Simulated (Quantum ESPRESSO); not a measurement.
## TbO2: orders under a distortion at fixed volume

Aim: follow moments and order energies of TbO2 with a distortion at fixed volume.

Main program and level: Quantum ESPRESSO 7.5; PBE with U = 3.6 eV on Tb f (atomic projectors); plane waves with SSSP 1.3 efficiency PBE potentials, no spin-orbit coupling.

## 1. The structure

The structure is cubic, space group Fm-3m (No. 225). The conventional cell has a = 5.220 Å, b = 5.220 Å, c = 5.220 Å, α = 90.00°, β = 90.00°, γ = 90.00°. Nearest to Tb lie 8 O at 2.26 Å. O has 4 Tb at 2.26 Å nearest. Farther neighbours and most contacts between anions are not listed.

The cell comes from the Crystallography Open Database.

## 2. Factor along z 0.92, ferro +

Lengths along Cartesian z scale by the factor and those normal to it by its inverse root. Atoms keep their fractional places. Seeded atoms are those given a starting moment.

Contents of pw.in:

```
&CONTROL
  calculation = 'scf'
  prefix = 'pwscf'
  outdir = './tmp'
  pseudo_dir = './pseudo'
  disk_io = 'nowf'
  tprnfor = .true.
  tstress = .true.
/
&SYSTEM
  ibrav = 0
  celldm(1) = 8
  nat = 3
  ntyp = 2
  ecutwfc = 55
  ecutrho = 440
  nbnd = 26
  occupations = 'smearing'
  smearing = 'fd'
  degauss = 0.00734986
  nspin = 2
  starting_magnetization(1) = 0.3158
  starting_magnetization(2) = 0
/
&ELECTRONS
  conv_thr = 6d-09
  electron_maxstep = 150
  mixing_beta = 0.3
/
ATOMIC_SPECIES
Tb    158.9254 Tb.paw.z_19.atompaw.wentzcovitch.v1.2.upf
O      15.9990 O.pbe-n-kjpaw_psl.0.1.UPF
CELL_PARAMETERS alat
   0.0000000000000    0.6427698149540    0.5672012963064
   0.6427698149540    0.0000000000000    0.5672012963064
   0.6427698149540    0.6427698149540    0.0000000000000
ATOMIC_POSITIONS crystal
Tb      0.0000000000    0.0000000000    0.0000000000
O       0.2500000000    0.2500000000    0.2500000000
O       0.7500000000    0.7500000000    0.7500000000
K_POINTS automatic
8 8 8 0 0 0
HUBBARD {atomic}
U Tb-4f 3.6000
```

Started as:

```sh
$ OMP_NUM_THREADS=1 mpirun -n 2 pw.x -nk 2 -in pw.in > pw.out
```

The program printed:

```text
Program PWSCF v.7.5 starts

     file Tb.paw.z_19.atompaw.wentzcovitch.v1.2.upf: wavefunction(s)  6S 0P 5D 0D 4F 0F renormalized
     file O.pbe-n-kjpaw_psl.0.1.UPF: wavefunction(s)  2P renormalized
     Message from routine setup:
     using ibrav=0 with symmetry is DISCOURAGED, use correct ibrav instead

     K-points division:     npool     =       2
     Subspace diagonalization in iterative solution of the eigenvalue problem:

     bravais-lattice index     =            0
     lattice parameter (alat)  =       8.0000  a.u.
     unit-cell volume          =     239.9651 (a.u.)^3
     number of atoms/cell      =            3
     number of atomic types    =            2
     number of electrons       =        31.00
     number of Kohn-Sham states=           26
     kinetic-energy cutoff     =      55.0000  Ry
     charge density cutoff     =     440.0000  Ry
     scf convergence threshold =      6.0E-09
     mixing beta               =       0.3000
     number of iterations used =            8  plain     mixing
     Exchange-correlation= SLA  PW   PBX  PBC
                           (   1   4   3   4   0   0   0)
     Hubbard projectors: atomic
     Hubbard parameters of DFT+U (Dudarev formulation) in eV:
     U(Tb-4f) =  3.6000

     Internal variables: lda_plus_u =T, lda_plus_u_kind = 0

     Internal variables: orbital_resolved =F, hub_pot_fix =F, apply_U = F

     celldm(1)=   8.000000  celldm(2)=   0.000000  celldm(3)=   0.000000
     celldm(4)=   0.000000  celldm(5)=   0.000000  celldm(6)=   0.000000

     crystal axes: (cart. coord. in units of alat)
               a(1) = (   0.000000   0.642770   0.567201 )
               a(2) = (   0.642770   0.000000   0.567201 )
               a(3) = (   0.642770   0.642770   0.000000 )

     reciprocal axes: (cart. coord. in units 2 pi/alat)
               b(1) = ( -0.777883  0.777883  0.881521 )
               b(2) = (  0.777883 -0.777883  0.881521 )
               b(3) = (  0.777883  0.777883 -0.881521 )

     PseudoPot. # 1 for Tb read from file:
     Tb.paw.z_19.atompaw.wentzcovitch.v1.2.upf
     Pseudo is Projector augmented-wave + core cor, Zval = 19.0

     PseudoPot. # 2 for O  read from file:
     O.pbe-n-kjpaw_psl.0.1.UPF
     Pseudo is Projector augmented-wave + core cor, Zval =  6.0

     atomic species   valence    mass     pseudopotential
     Tb               19.00   158.92540     Tb( 1.00)
     O                 6.00    15.99900     O ( 1.00)

     Starting magnetic structure
     atomic species   magnetization
     Tb              0.316
     O               0.000

     16 Sym. Ops., with inversion, found

   Cartesian axes

     site n.     atom                  positions (alat units)
         1        Tb     tau(   1) = (   0.0000000   0.0000000   0.0000000  )
         2        O      tau(   2) = (   0.3213849   0.3213849   0.2836006  )
         3        O      tau(   3) = (   0.9641547   0.9641547   0.8508019  )

     number of k points=    59  Fermi-Dirac smearing, width (Ry)=  0.0073
                       cart. coord. in units 2pi/alat
        k(    1) = (   0.0000000   0.0000000   0.0000000), wk =   0.0019531
        k(    2) = (   0.0972354   0.0972354  -0.1101902), wk =   0.0156250
        k(    3) = (   0.1944709   0.1944709  -0.2203803), wk =   0.0156250
        k(    4) = (   0.2917063   0.2917063  -0.3305705), wk =   0.0156250
        k(    5) = (  -0.3889417  -0.3889417   0.4407606), wk =   0.0078125
        [... 54 further k-points ...]

     Dense  grid:    37395 G-vectors     FFT dimensions: (  45,  45,  50)

     Smooth grid:    13229 G-vectors     FFT dimensions: (  36,  36,  36)

     Generating pointlists ...
     new r_m :   0.2210 (alat units)  1.7679 (a.u.) for type    1
     new r_m :   0.2210 (alat units)  1.7679 (a.u.) for type    2

     Initial potential from superposition of free atoms

     starting charge      30.9956, renormalised to      31.0000

     STARTING HUBBARD OCCUPATIONS:

     =================== HUBBARD OCCUPATIONS ===================
     ------------------------ ATOM    1 ------------------------
     Tr[ns(  1)] (up, down, total) =   7.00000  1.00000  8.00000
     Atomic magnetic moment for atom   1 =   6.00000
     [... lines left out ...]
     Number of occupied Hubbard levels =    8.0000

     Atomic wfc used for Hubbard projectors are NOT orthogonalized

     Starting wfcs are   40 randomized atomic wfcs
     Checking if some PAW data can be deallocated...

     Self-consistent Calculation

     iteration #  1     ecut=    55.00 Ry     beta= 0.30
     Davidson diagonalization with overlap
     ethr =  1.00E-02,  avg # of iterations =  6.6

     =================== HUBBARD OCCUPATIONS ===================
     ------------------------ ATOM    1 ------------------------
     Tr[ns(  1)] (up, down, total) =   7.00194  0.10274  7.10468
     Atomic magnetic moment for atom   1 =   6.89920
     [... lines left out ...]
     Number of occupied Hubbard levels =    7.1047

     total energy              =    -811.75296110 Ry
     estimated scf accuracy    <       2.21991827 Ry

     total magnetization       =     7.00 Bohr mag/cell
     absolute magnetization    =     7.12 Bohr mag/cell

     iteration #  2     ecut=    55.00 Ry     beta= 0.30
     Davidson diagonalization with overlap
     ethr =  7.16E-03,  avg # of iterations =  1.6

     total energy              =    -809.33556473 Ry
     estimated scf accuracy    <      25.64263935 Ry

     total magnetization       =     0.93 Bohr mag/cell
     absolute magnetization    =     0.93 Bohr mag/cell

     [... further iterations left out ...]

     iteration # 32     ecut=    55.00 Ry     beta= 0.30
     Davidson diagonalization with overlap
     ethr =  5.96E-11,  avg # of iterations =  2.6

     total energy              =    -812.38853234 Ry
     estimated scf accuracy    <       0.00000001 Ry

     total magnetization       =     6.80 Bohr mag/cell
     absolute magnetization    =     6.80 Bohr mag/cell

     iteration # 33     ecut=    55.00 Ry     beta= 0.30
     Davidson diagonalization with overlap
     ethr =  4.54E-11,  avg # of iterations =  1.6

     Magnetic moment per site  (integrated on atomic sphere of radius R)
     atom   1 (R=0.221)  charge= 14.6857  magn=  6.2993
     atom   2 (R=0.221)  charge=  6.0939  magn=  0.1987
     atom   3 (R=0.221)  charge=  6.0939  magn=  0.1987

     End of self-consistent calculation

     =================== HUBBARD OCCUPATIONS ===================
     ------------------------ ATOM    1 ------------------------
     Tr[ns(  1)] (up, down, total) =   6.99839  0.79204  7.79043
     Atomic magnetic moment for atom   1 =   6.20635
     [... lines left out ...]
     Number of occupied Hubbard levels =    7.7904

     Number of k-points >= 100: set verbosity='high' to print the bands.

     the Fermi energy is    13.4617 ev

!    total energy              =    -812.38853234 Ry
     total all-electron energy =     -1030.082317 Ry
     estimated scf accuracy    <          2.4E-09 Ry
     smearing contrib. (-TS)   =      -0.00380405 Ry
     internal energy E=F+TS    =    -812.38472829 Ry

     The total energy is F=E-TS. E is the sum of the following terms:
     one-electron contribution =    -111.90902609 Ry
     hartree contribution      =      80.27783218 Ry
     xc contribution           =     -40.97707073 Ry
     ewald contribution        =    -246.65361117 Ry
     Hubbard energy            =       0.07929802 Ry
     one-center paw contrib.   =    -493.20215049 Ry

     total magnetization       =     6.80 Bohr mag/cell
     absolute magnetization    =     6.80 Bohr mag/cell

     convergence has been achieved in  33 iterations

     Forces acting on atoms (cartesian axes, Ry/au):

     atom    1 type  1   force =    -0.00000000    0.00000000   -0.00000000
     atom    2 type  2   force =     0.00000000   -0.00000000    0.00000000
     atom    3 type  2   force =     0.00000000   -0.00000000    0.00000000

     Total force =     0.000000     Total SCF correction =     0.000000

     Computing stress (Cartesian axis) and pressure

          total   stress  (Ry/bohr**3)                   (kbar)     P=      155.05
   0.00054859  -0.00000000   0.00000000           80.70       -0.00        0.00
  -0.00000000   0.00054859  -0.00000000           -0.00       80.70       -0.00
   0.00000000   0.00000000   0.00206489            0.00        0.00      303.76

=------------------------------------------------------------------------------=
   JOB DONE.
=------------------------------------------------------------------------------=
```

Elapsed: 3.9 min, on 2 MPI ranks of Arm Neoverse V1, shared host; peak memory 0.6 GiB; 7.8 min of CPU time.

Spin moment in the atom's sphere by atom:

```tsv
atom	spin moment in the atom's sphere (μB)
Tb1	6.30
O2	0.20
O3	0.20
```

Numbers from this step:

```
smearing term TS       : 0.05176 eV
pressure               : 15.51 GPa
magnetization          : 6.798 μB
absolute magnetization : 6.798 μB
final state            : ferromagnetic
```

## 3. Factor along z 0.92, no spin polarisation

Edit pw.in of step 2 so:

```diff
@@ -16,3 +16,3 @@
   ecutrho = 440
-  nbnd = 26
+  nbnd = 23
   occupations = 'smearing'
@@ -20,5 +20,2 @@
   degauss = 0.00734986
-  nspin = 2
-  starting_magnetization(1) = 0.3158
-  starting_magnetization(2) = 0
 /
```

The program printed:

```text
     [... lines left out ...]
Program PWSCF v.7.5 starts
     [... lines left out ...]
     number of atoms/cell      =            3
     [... lines left out ...]
     number of electrons       =        31.00
     number of Kohn-Sham states=           23
     kinetic-energy cutoff     =      55.0000  Ry
     charge density cutoff     =     440.0000  Ry
     scf convergence threshold =      6.0E-09
     [... lines left out ...]
     16 Sym. Ops., with inversion, found
     [... lines left out ...]
     number of k points=    59  Fermi-Dirac smearing, width (Ry)=  0.0073
     [... lines left out ...]
     iteration # 19     ecut=    55.00 Ry     beta= 0.30
     [... lines left out ...]
     Tr[ns(  1)] =   8.22121
     [... lines left out ...]
     the Fermi energy is    12.7581 ev
!    total energy              =    -811.82087566 Ry
     [... lines left out ...]
     estimated scf accuracy    <          3.7E-09 Ry
     smearing contrib. (-TS)   =      -0.01766331 Ry
     [... lines left out ...]
     convergence has been achieved in  19 iterations
     [... lines left out ...]
     Total force =     0.000000     Total SCF correction =     0.000000
     [... lines left out ...]
          total   stress  (Ry/bohr**3)                   (kbar)     P=      157.93
     [... lines left out ...]
```

Elapsed: 71 s, on 2 MPI ranks; peak memory 0.53 GiB.

Numbers from this step:

```
smearing term TS : 0.2403 eV
pressure         : 15.79 GPa
final state      : non-magnetic (no spin polarisation)
```

## 4. Factor along z 1.08, ferro +

Edit pw.in of step 3 so:

```diff
@@ -16,3 +16,3 @@
   ecutrho = 440
-  nbnd = 23
+  nbnd = 26
   occupations = 'smearing'
@@ -20,2 +20,5 @@
   degauss = 0.00734986
+  nspin = 2
+  starting_magnetization(1) = 0.3158
+  starting_magnetization(2) = 0
 /
@@ -30,5 +33,5 @@
 CELL_PARAMETERS alat
-   0.0000000000000    0.6427698149540    0.5672012963064
-   0.6427698149540    0.0000000000000    0.5672012963064
-   0.6427698149540    0.6427698149540    0.0000000000000
+   0.0000000000000    0.5932496759177    0.6658450000119
+   0.5932496759177    0.0000000000000    0.6658450000119
+   0.5932496759177    0.5932496759177    0.0000000000000
 ATOMIC_POSITIONS crystal
```

The program printed:

```text
     [... lines left out ...]
Program PWSCF v.7.5 starts
     [... lines left out ...]
     number of atoms/cell      =            3
     [... lines left out ...]
     number of electrons       =        31.00
     number of Kohn-Sham states=           26
     kinetic-energy cutoff     =      55.0000  Ry
     charge density cutoff     =     440.0000  Ry
     scf convergence threshold =      6.0E-09
     [... lines left out ...]
     16 Sym. Ops., with inversion, found
     [... lines left out ...]
     number of k points=    59  Fermi-Dirac smearing, width (Ry)=  0.0073
     [... lines left out ...]
     iteration #150     ecut=    55.00 Ry     beta= 0.30
     [... lines left out ...]
     estimated scf accuracy    <       0.00455770 Ry
     total magnetization       =     6.90 Bohr mag/cell
     absolute magnetization    =     6.90 Bohr mag/cell
     [... lines left out ...]
     convergence NOT achieved after 150 iterations: stopping
[key lines of the parts left out:]
total energy              =    -812.38645947 Ry
```

Elapsed: 15 min, on 2 MPI ranks; peak memory 0.6 GiB.

Residual by cycle:

cycle, log10 residual and a bar from the least value:
```
        1        1.5 ##############################
       15       -1.2 #
       28        0.3 #################
       42       -1.3 
       55       -1.2 ##
       69       -0.7 #######
       82       -1.3 
       96       -1.0 ###
      109       -1.1 ###
      123       -1.2 #
      136       -0.6 ########
      150       -1.2 ##
```

The run stopped without converging, so none of its numbers is a property of the system.

After 150 cycles the residual stands at 0.062, against 0.095 at cycle 76 and a least value of 0.0062. The cap of 150 cycles in the input ended the loop.

[end of part 1 of 2]

[Logs and program files are shortened in this print: banners, set-up blocks, solver, clock and traceback lines can be left out without a mark of their own.]

[Logs are printed without paths, hosts, clocks, repeated set-up lines and the standing remarks that a program may print on its own settings, such as how far it seeks lower states.]

[Hosts, paths, dates, database ids (printed as entryN), source tags and the programs' standing remarks are cut or masked in the printed files.]

[Where a cell is said to come from a database of computed structures, the database is the Materials Project.]
